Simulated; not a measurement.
## ZnS: muon and muonium states

Wanted: stable muon positions in ZnS, their energies and their couplings to electrons and nuclei. The muon is a hydrogen atom in the runs.

Method: DFT, PBE, plane-wave PAW, PAW set soft_2, spin-polarised where the cell is neutral, scalar-relativistic.

The database entry behind the starting cell differs from later determinations by our own check (about 0.1 % short), so it need not match the best structure at ambient conditions.

## Step 1: The structure

The cell holds 17 atoms: 8 Zn, 8 S and 1 H. Cell: a = 7.642 Å, b = 7.642 Å, c = 7.642 Å, α = 60.0°, β = 60.0°, γ = 60.0°. It derives from ZnS. Nearest the centre at fractional (0.100, 0.133, 0.136): H17 at 0.00 Å, S11 at 2.27 Å, S13 at 2.30 Å, S9 at 2.31 Å, S10 at 2.50 Å, Zn2 at 2.60 Å, Zn6 at 2.61 Å, Zn4 at 2.63 Å. The cell carries charge +1.

## Step 2: Start at (0.100, 0.133, 0.136), cell charge +1

The muon is put into a void, 2.27 Å from the nearest atom. The cell has one electron fewer, as for a bare positive muon.

Contents of input.yaml:

```yaml
crystal:
  lattice:
    - [5.404, 5.404, 0.0]
    - [0.0, 5.404, 5.404]
    - [5.404, 0.0, 5.404]
  atoms:
    - { symbol: Zn, position: [0.375, 0.375, 0.375] }
    - { symbol: Zn, position: [0.875, 0.375, 0.375] }
    - { symbol: Zn, position: [0.375, 0.375, 0.875] }
    - { symbol: Zn, position: [0.875, 0.375, 0.875] }
    - { symbol: Zn, position: [0.375, 0.875, 0.375] }
    - { symbol: Zn, position: [0.875, 0.875, 0.375] }
    - { symbol: Zn, position: [0.375, 0.875, 0.875] }
    - { symbol: Zn, position: [0.875, 0.875, 0.875] }
    - { symbol: S, position: [0.0, 0.0, 0.0] }
    - { symbol: S, position: [0.5, 0.0, 0.0] }
    - { symbol: S, position: [0.0, 0.0, 0.5] }
    - { symbol: S, position: [0.5, 0.0, 0.5] }
    - { symbol: S, position: [0.0, 0.5, 0.0] }
    - { symbol: S, position: [0.5, 0.5, 0.0] }
    - { symbol: S, position: [0.0, 0.5, 0.5] }
    - { symbol: S, position: [0.5, 0.5, 0.5] }
    - { symbol: H, position: [0.10016, 0.13266, 0.13636] }
total_charge: 1
kpoints:
  mp_grid: { grid: [2, 2, 2] }
scf:
  lower_state_search: "off"
  occupations: { method: fermi_dirac, width: 0.02 }
hamiltonian:
  xc: pbe
output:
  efg:
    contact_densities: true
    quadrupole_moments_barn: { Zn: 0.122, S: -0.0694 }
  forces: true
# [... lines on directions and stored grids left out ...]
relax:
  f_tol: 0.03
  max_steps: 35
```

Started as:

```sh
$ dft run input.yaml --threads 4 --pin off --max-ram 8192MiB --backend cpu --events-out ev --progress --plain --runs-dir out
```

Numbers of over 12 decimals in the logs are rounded to 6 here.

Output:

```text
Engine: dft, x86_64-unknown-linux-gnu
Pseudopotentials: kind: paw
Pseudopotential: Zn, paw, valence charge 12, recommended cutoff 420 eV (normal), Zn.paw
Pseudopotential: S, paw, valence charge 6, recommended cutoff 420 eV (normal), S.paw
Pseudopotential: H, paw, valence charge 1, recommended cutoff 420 eV (normal), H.paw
Functional definition: PBE
  parameter kappa = 0.804
  parameter beta = 0.066725
  exchange = pbe_x(kappa = kappa, mu = beta*pi^2/3)
  correlation = pbe_c(beta = beta)
Crystal: 17 atoms, lattice volume = 315.628 Å³
Basis set: ecut = 420 eV, 6183 PW (Γ), exchange–correlation on 108×108×108 points (8 copies of the dense FFT grid, shifted against one another)
Bands: 89, of which v1, the nominal top of the filled ones, is band 72 counted from 1 (71 counted from 0)
Symmetry: 1 space group operations
Space group: P1 (ITA 1), of the structure as read, at distance tolerance 6.8e-5 Å
k-points: 8
Non-local potential: Zn, projectors of the file, l = 0: 2, l = 1: 2, l = 2: 3, l = 3: 1
Non-local potential: S, projectors of the file, l = 0: 2, l = 1: 2, l = 2: 2
Non-local potential: H, projectors of the file, l = 0: 2, l = 1: 1
PAW form: soft (Blöchl's): semilocal exchange-correlation on the pseudo side does not see the compensation charge
PAW one-centre angular grid: Zn, 590 points (default); XC on 64 Gauss nodes
PAW one-centre angular grid: S, 110 points (default); XC on 64 Gauss nodes
PAW one-centre angular grid: H, 110 points (default); XC on 64 Gauss nodes
Initial density: superposition of atomic densities (neutral atoms scaled as one to the charged cell's electrons: chi_scale 0, normalization atom), corrected by the library's trained network
Initial wavefunctions: pseudopotential atomic-orbital guess
Functional: x = pbe(κ = 0.804, μ = 0.219515), c = pbe(β = 0.066725)
SCF iter   1: F=—  HF=-33802.493573 eV  |F-HF|=—  |Δ(HF+E_count)|=         —  Δρ=3.62e-2  dr2=4.29e0  ethr=1.77e-3  ⟨swp⟩=6.4  Hψ=2942  notcnv=0  defer=11
preconditioner: auto → Resta (q_TF=auto, 2.394 Å⁻¹)  ε∞=6.0  [insulator: Δε(μ)=0.494 eV  Ē_g=11.164 eV  σ=0.020 eV  W_gap=1.00  n_scr=64 (ndim 8)  ℏωp=25.1 eV  f_vac=0.025  D(μ)=0.00/eV (n_scr^D=0)  ε∞_Penn≈6.0]
SCF iter   2: F=—  HF=-33801.375705 eV  |F-HF|=—  |Δ(HF+E_count)|=    1.12e0  Δρ=5.57e-3  dr2=1.96e-1  ethr=1.77e-3  ⟨swp⟩=2.9  Hψ=1432  notcnv=0  defer=66
preconditioner: auto → LDOS  [insulator: Δε(μ)=0.659 eV  Ē_g=10.644 eV  σ=0.020 eV  W_gap=0.65  n_scr=64 (ndim 8)  ℏωp=25.1 eV  f_vac=0.025  D(μ)=8.33/eV (n_scr^D=58)  ε∞_Penn≈6.6  β→1.0]
SCF iter   3: F=—  HF=-33801.300224 eV  |F-HF|=—  |Δ(HF+E_count)|=   7.55e-2  Δρ=9.39e-3  dr2=1.87e-1  ethr=1.36e-4  ⟨swp⟩=3.4  Hψ=1505  notcnv=0  defer=66
[...]
NSCF: frozen V_eff on 8 k-points
[...]
SCF converged after 4 iterations
Free energy (F): -33802.967043 eV
Harris-Foulkes:  -33802.967043 eV  (|F-HF|=1.17e-8)
Internal energy: -33802.967043 eV  (E = F + TS)
E sigma→0 (E₀):  -33802.967043 eV
Fermi energy:    6.881399 eV
[...]
--- Forces (eV/Å), atoms counted from 1 ---
  atom   1  Zn     0.00090737    -0.00339694     0.00434967
  atom   2  Zn    -0.01126176     0.00546422     0.01125885
  atom   3  Zn    -0.00100082     0.00706401    -0.00299082
  atom   4  Zn    -0.00939395     0.00426924    -0.00336431
  atom   5  Zn     0.01847151     0.00827185    -0.00945541
  atom   6  Zn    -0.00932061    -0.01257197    -0.00592361
  atom   7  Zn    -0.00046536     0.00263090    -0.00697182
  atom   8  Zn     0.02005346    -0.01788906     0.01651275
[...]
atom  14  S     -0.00515509     0.00002718     0.00195396
  atom  15  S     -0.00523739    -0.00244186    -0.00107386
  atom  16  S     -0.00128940    -0.00329448    -0.00229788
  atom  17  H      0.02275594    -0.01229821     0.01757652
  max |Σ_I F_I| component: 1.72e-5 eV/Å
--- PAW observables at the nuclei: V_zz in 10²¹ V/m², potentials from the cell's mean, atoms counted from 1 ---
[...]
atom  16  S  V_zz =    +0.867531   η = 0.6959   by run symmetry: allowed   C_q = -1.4558 MHz
            electrostatic potential = -1633.135103 V   contact ρ = 19764.165990 e/Å³
  atom  17  H  V_zz =    +1.982933   η = 0.0006   by run symmetry: allowed
            electrostatic potential = -39.479098 V   contact ρ = 2.737465 e/Å³
--- Band table (eV; the first three rows and the last of 8) ---
  k-point 0: bands = [... 68 lower, 5.0860, 5.7441, 5.8308, 5.8324, 7.9172, 8.2118, 8.7177, 9.2690, ... 13 higher]
  k-point 1: bands = [... 68 lower, 5.3426, 5.3461, 5.4228, 5.4245, 8.5679, 9.0823, 9.5696, 10.0623, ... 13 higher]
  k-point 2: bands = [... 68 lower, 5.0827, 5.1760, 5.4576, 5.4788, 8.6981, 9.3337, 9.4467, 9.8396, ... 13 higher]
  k-point 7: bands = [... 68 lower, 5.0852, 5.1769, 5.4563, 5.4783, 8.7083, 9.3333, 9.4471, 9.8422, ... 13 higher]
--- Relaxed structure (13 steps of the walk, 12 accepted, 0 SCFs on fresh bases) ---
  F+E_penalty+E_count = -33802.96704308 eV   max|allowed force component| = 2.276e-2 eV/Å
  atoms:
    - { symbol: Zn, position: [0.378162, 0.377921, 0.366653] }
    - { symbol: Zn, position: [0.865847, 0.400454, 0.368217] }
    - { symbol: Zn, position: [0.379617, 0.381948, 0.867933] }
    - { symbol: Zn, position: [0.869587, 0.380728, 0.869049] }
    - { symbol: Zn, position: [0.397240, 0.868157, 0.367033] }
    - { symbol: Zn, position: [0.865275, 0.865565, 0.368582] }
    - { symbol: Zn, position: [0.379474, 0.870650, 0.868150] }
    - { symbol: Zn, position: [0.854808, 0.857921, 0.929403] }
    - { symbol: S, position: [0.00338801, 0.00463236, -0.00961109] }
    - { symbol: S, position: [0.499069, 0.00593994, -0.010712] }
    - { symbol: S, position: [0.016054, 0.018505, 0.447068] }
    - { symbol: S, position: [0.498798, 0.00446922, 0.496164] }
    - { symbol: S, position: [0.00359964, 0.501765, -0.00993248] }
    - { symbol: S, position: [0.500656, 0.501603, -0.0037067] }
    - { symbol: S, position: [0.00451425, 0.499337, 0.497055] }
    - { symbol: S, position: [0.499126, 0.501100, 0.495931] }
    - { symbol: H, position: [0.084944, 0.091963, 0.229084] }
```

Wall time 37 s (4 threads of AMD EPYC 7R43, shared host); peak memory 1.1 GiB; 2.3 min of CPU time.

Relaxation path:

```csv
step,energy less that of the first step (eV),largest force component (eV/Å)
1,0.0000,0.5037
2,-0.2108,0.3441
3,-0.3892,0.6140
4,-0.6843,1.2163
5,-1.0437,1.7013
6,-1.5020,1.0959
7,-1.3254,4.4491
8,-1.6899,0.3566
9,-1.7195,0.3094
10,-1.7473,0.1597
11,-1.7537,0.2331
12,-1.7654,0.0228
13,-1.7654,0.0228
```

Relaxation step 7 was tried and not accepted.

The atoms that moved most (Å):

```csv
atom,dx,dy,dz,length
H17,0.419,-0.302,0.281,0.588
Zn8,0.185,-0.201,0.202,0.340
S11,-0.199,0.187,-0.186,0.330
Zn6,-0.087,-0.104,-0.086,0.160
Zn2,-0.086,0.088,0.101,0.159
Zn5,0.077,0.083,-0.080,0.139
S10,-0.063,0.027,-0.026,0.073
Zn3,-0.013,0.062,-0.001,0.064
```

Final coordinates:

```xyz
17
Lattice="5.4040 5.4040 0.0000 0.0000 5.4040 5.4040 5.4040 0.0000 5.4040" Properties=species:S:1:pos:R:3 pbc="T T T"
Zn    4.0250    4.0859    4.0237
Zn    6.6689    6.8431    4.1539
Zn    6.7418    4.1155    6.7544
Zn    9.3956    6.7567    6.7538
Zn    4.1301    6.8382    6.6750
Zn    6.6678    9.3535    6.6693
Zn    6.7422    6.7557    9.3965
Zn    9.6419    9.2556    9.6587
S    -0.0336    0.0433   -0.0269
S     2.6391    2.7291   -0.0258
S     2.5027    0.1868    2.5160
S     5.3768    2.7197    2.7054
S    -0.0342    2.7310    2.6579
S     2.6855    5.4162    2.6906
S     2.7105    2.7228    5.3845
S     5.3773    5.4052    5.3880
H     1.6970    0.9560    1.7349
```

Nearest to the muon at the end: S 1.36 Å, Zn 2.49 Å, Zn 2.50 Å, Zn 2.52 Å, S 2.63 Å, S 2.65 Å. The second moment of the nuclear dipoles gives a zero-field width Δ of 0.014 μs⁻¹, carried by rare isotopes, so the decay isn't the Gaussian Kubo-Toyabe form.

## Step 3: Start at (0.100, 0.133, 0.136), neutral cell

The muon is put into a void, 2.27 Å from the nearest atom. The cell keeps the electron, as for muonium.

input.yaml: that of step 2 with these lines changed.

```diff
@@ -22,4 +22,5 @@
     - { symbol: S, position: [0.5, 0.5, 0.5] }
-    - { symbol: H, position: [0.10016, 0.13266, 0.13636] }
-total_charge: 1
+    - { symbol: H, position: [0.10016, 0.13266, 0.13636], spin: 0.8 }
+magnetization:
+  spin_polarized: true
 kpoints:
```

Output:

```text
[...]
Crystal: 17 atoms, lattice volume = 315.628 Å³
Basis set: ecut = 420 eV, 6183 PW (Γ), exchange–correlation on 108×108×108 points (8 copies of the dense FFT grid, shifted against one another)
Bands: 90, of which v1, the nominal top of the filled ones, is band 73 counted from 1 (72 counted from 0)
Symmetry: 1 space group operations
[...]
k-points: 8
[...]
Starting moments: Σ|m| = 0.8 μB on 1 of 17 sites
[...]
SCF iter   1: F=—  HF=-33795.488309 eV  |F-HF|=—  |Δ(HF+E_count)|=         —  Δρ=2.02e-2 (↑2.02e-2 ↓1.94e-2)  dr2=3.15e0  dr2_m=1.24e-2  M=0.995 μB ∫|m|=0.996 μB  β_m=1.00  ethr=2.18e-3  ⟨swp⟩=3.9  Hψ=7294  notcnv=0  defer=4
[...]
spin=Collinear: Resta preconditioning applied to the charge; magnetization (m = ρ↑ − ρ↓) channel mixes plain (no charge-response kernel on spin).
[...]
atoms:
    - { symbol: Zn, position: [0.374006, 0.375314, 0.375377] }
    - { symbol: Zn, position: [0.873477, 0.375739, 0.375707] }
    - { symbol: Zn, position: [0.374038, 0.375390, 0.875377] }
    - { symbol: Zn, position: [0.873146, 0.375940, 0.874947] }
    - { symbol: Zn, position: [0.374446, 0.874926, 0.375749] }
    - { symbol: Zn, position: [0.873354, 0.875005, 0.375791] }
    - { symbol: Zn, position: [0.373822, 0.875417, 0.875554] }
    - { symbol: Zn, position: [0.873360, 0.875517, 0.875699] }
    - { symbol: S, position: [-0.00160335, 0.000591069, 0.00035731] }
    - { symbol: S, position: [0.499029, 0.000258311, 0.000672192] }
    - { symbol: S, position: [-0.00103834, 9.954131457029503e-5, 0.500673] }
    - { symbol: S, position: [0.498698, 0.000519148, 0.500676] }
    - { symbol: S, position: [-0.00140249, 0.500669, 0.000167015] }
    - { symbol: S, position: [0.498482, 0.500553, 0.000599393] }
    - { symbol: S, position: [-0.000882853, 0.500294, 0.500215] }
    - { symbol: S, position: [0.498823, 0.500147, 0.500529] }
    - { symbol: H, position: [0.120406, 0.126279, 0.128271] }
[key lines of the parts left out:]
SCF converged after 7 iterations
Magnetization: 0.7500 μB (72.8750 up, 72.1250 down)
Free energy (F): -33794.768001 eV
Fermi energy:    7.105931 eV
```

Elapsed: 29 s, on 4 threads; peak memory 1.2 GiB.

Step by step:

```csv
step,energy less that of the first step (eV),largest force component (eV/Å)
1,0.0000,0.0569
2,-0.0031,0.0224
3,-0.0043,0.0115
```

The atoms that moved most (Å):

```csv
atom,dx,dy,dz,length
H17,0.066,0.075,-0.078,0.127
Zn4,-0.010,-0.005,0.005,0.012
Zn6,-0.005,-0.009,0.004,0.011
Zn8,-0.005,-0.006,0.007,0.010
S9,-0.007,-0.005,0.005,0.010
Zn2,-0.004,-0.004,0.008,0.010
S14,-0.005,-0.005,0.006,0.010
S13,-0.007,-0.004,0.005,0.009
```

Final coordinates:

```
Zn S H
1.0
     5.40400    5.40400    0.00000
     0.00000    5.40400    5.40400
     5.40400    0.00000    5.40400
Zn S H
8 8 1
Direct
  0.37401 0.37531 0.37538
  0.87348 0.37574 0.37571
  0.37404 0.37539 0.87538
  0.87315 0.37594 0.87495
  0.37445 0.87493 0.37575
  0.87335 0.87501 0.37579
  0.37382 0.87542 0.87555
  0.87336 0.87552 0.87570
  0.99840 0.00059 0.00036
  0.49903 0.00026 0.00067
  0.99896 0.00010 0.50067
  0.49870 0.00052 0.50068
  0.99860 0.50067 0.00017
  0.49848 0.50055 0.00060
  0.99912 0.50029 0.50021
  0.49882 0.50015 0.50053
  0.12041 0.12628 0.12827
```

Nearest to the muon at the end: S 2.32 Å, S 2.34 Å, S 2.34 Å, S 2.36 Å, Zn 2.69 Å, Zn 2.69 Å. The cell's moment is 0.75 μB: the electron is only partly bound, so no coupling is read.

## Step 4: Start at (0.006, 0.076, 0.145), cell charge +1

The muon is put 1.51 Å from its nearest atom, a rough guess at a bonding site. The cell has one electron fewer, as for a bare positive muon.

input.yaml: that of step 3 with these lines changed.

```diff
@@ -22,5 +22,4 @@
     - { symbol: S, position: [0.5, 0.5, 0.5] }
-    - { symbol: H, position: [0.10016, 0.13266, 0.13636], spin: 0.8 }
-magnetization:
-  spin_polarized: true
+    - { symbol: H, position: [0.00648, 0.07572, 0.14495] }
+total_charge: 1
 kpoints:
@@ -37,3 +36,2 @@
   forces: true
-# [... lines on directions and stored grids left out ...]
 relax:
```

Output:

```text
[...]
Crystal: 17 atoms, lattice volume = 315.628 Å³
Basis set: ecut = 420 eV, 6183 PW (Γ), exchange–correlation on 108×108×108 points (8 copies of the dense FFT grid, shifted against one another)
Bands: 89, of which v1, the nominal top of the filled ones, is band 72 counted from 1 (71 counted from 0)
Symmetry: 1 space group operations
[...]
k-points: 8
[...]
SCF iter   1: F=—  HF=-33802.955614 eV  |F-HF|=—  |Δ(HF+E_count)|=         —  Δρ=3.06e-2  dr2=2.12e0  ethr=1.77e-3  ⟨swp⟩=5.8  Hψ=2623  notcnv=0  defer=31
[...]
SCF iter   8: F=-33802.152493 eV  HF=-33802.152491 eV  |F-HF|=1.91e-6  |Δ(HF+E_count)|=   2.48e-5  Δρ=2.28e-5  dr2=2.56e-6  ethr=1.56e-8  ⟨swp⟩=4.1  Hψ=2520  notcnv=0
SCF 1 converged in 8 iterations: F = -33802.152493 eV  dr2 = 2.56e-6
[...]
F+E_penalty+E_count = -33802.96757537 eV   max|allowed force component| = 9.377e-3 eV/Å
  atoms:
    - { symbol: Zn, position: [0.371479, 0.375623, 0.378762] }
    - { symbol: Zn, position: [0.863660, 0.378153, 0.382444] }
    - { symbol: Zn, position: [0.374586, 0.378616, 0.871502] }
    - { symbol: Zn, position: [0.860288, 0.396529, 0.867723] }
    - { symbol: Zn, position: [0.374065, 0.867773, 0.382384] }
    - { symbol: Zn, position: [0.859303, 0.863453, 0.400970] }
    - { symbol: Zn, position: [0.392487, 0.864364, 0.867648] }
    - { symbol: Zn, position: [0.848807, 0.852822, 0.857378] }
    - { symbol: S, position: [0.010336, 0.014468, 0.018555] }
    - { symbol: S, position: [0.493732, 0.00251923, 0.00622151] }
    - { symbol: S, position: [-0.00210862, 0.00198789, 0.502058] }
    - { symbol: S, position: [0.492851, 0.00216753, 0.501011] }
    - { symbol: S, position: [-0.00153049, 0.497762, 0.0062711] }
    - { symbol: S, position: [0.493528, 0.497627, 0.00537675] }
    - { symbol: S, position: [-0.00197848, 0.496991, 0.501053] }
    - { symbol: S, position: [0.494778, 0.498887, 0.502597] }
    - { symbol: H, position: [0.082198, 0.085978, 0.092995] }
[key lines of the parts left out:]
SCF converged after 7 iterations
Free energy (F): -33802.967575 eV
Fermi energy:    6.882850 eV
```

Wall time 28 s (4 threads); peak memory 1.1 GiB; 99 s of CPU time.

Step by step:

```csv
step,energy less that of the first step (eV),largest force component (eV/Å)
1,0.0000,1.5898
2,-0.4638,0.9821
3,-0.7254,0.8668
4,-0.7751,0.1424
5,-0.7836,0.0923
6,-0.7861,0.0454
7,-0.8025,0.0642
8,-0.8060,0.1420
9,-0.8140,0.0351
10,-0.8151,0.0094
```

The atoms that moved most (Å):

```csv
atom,dx,dy,dz,length
H17,0.128,0.465,-0.225,0.532
Zn8,-0.237,-0.261,-0.215,0.413
S9,0.156,0.134,0.178,0.272
Zn6,0.056,-0.147,0.078,0.176
Zn4,-0.119,0.037,0.077,0.146
Zn7,0.055,0.037,-0.097,0.118
Zn2,-0.021,-0.044,0.057,0.075
Zn5,0.035,-0.044,0.001,0.056
```

Nearest to the muon at the end: S 1.36 Å, Zn 2.49 Å, Zn 2.50 Å, Zn 2.51 Å, S 2.64 Å, S 2.66 Å. The second moment of the nuclear dipoles gives a zero-field width Δ of 0.014 μs⁻¹, carried by rare isotopes, so the decay isn't the Gaussian Kubo-Toyabe form.

(Part 1 of 2 ends here.)

[Logs are printed without paths, hosts, clocks, repeated set-up lines and the standing remarks that a program may print on its own settings, such as how far it seeks lower states.]

[Hosts, paths, dates, database ids (printed as entryN), source tags and the programs' standing remarks are cut or masked in the printed files.]
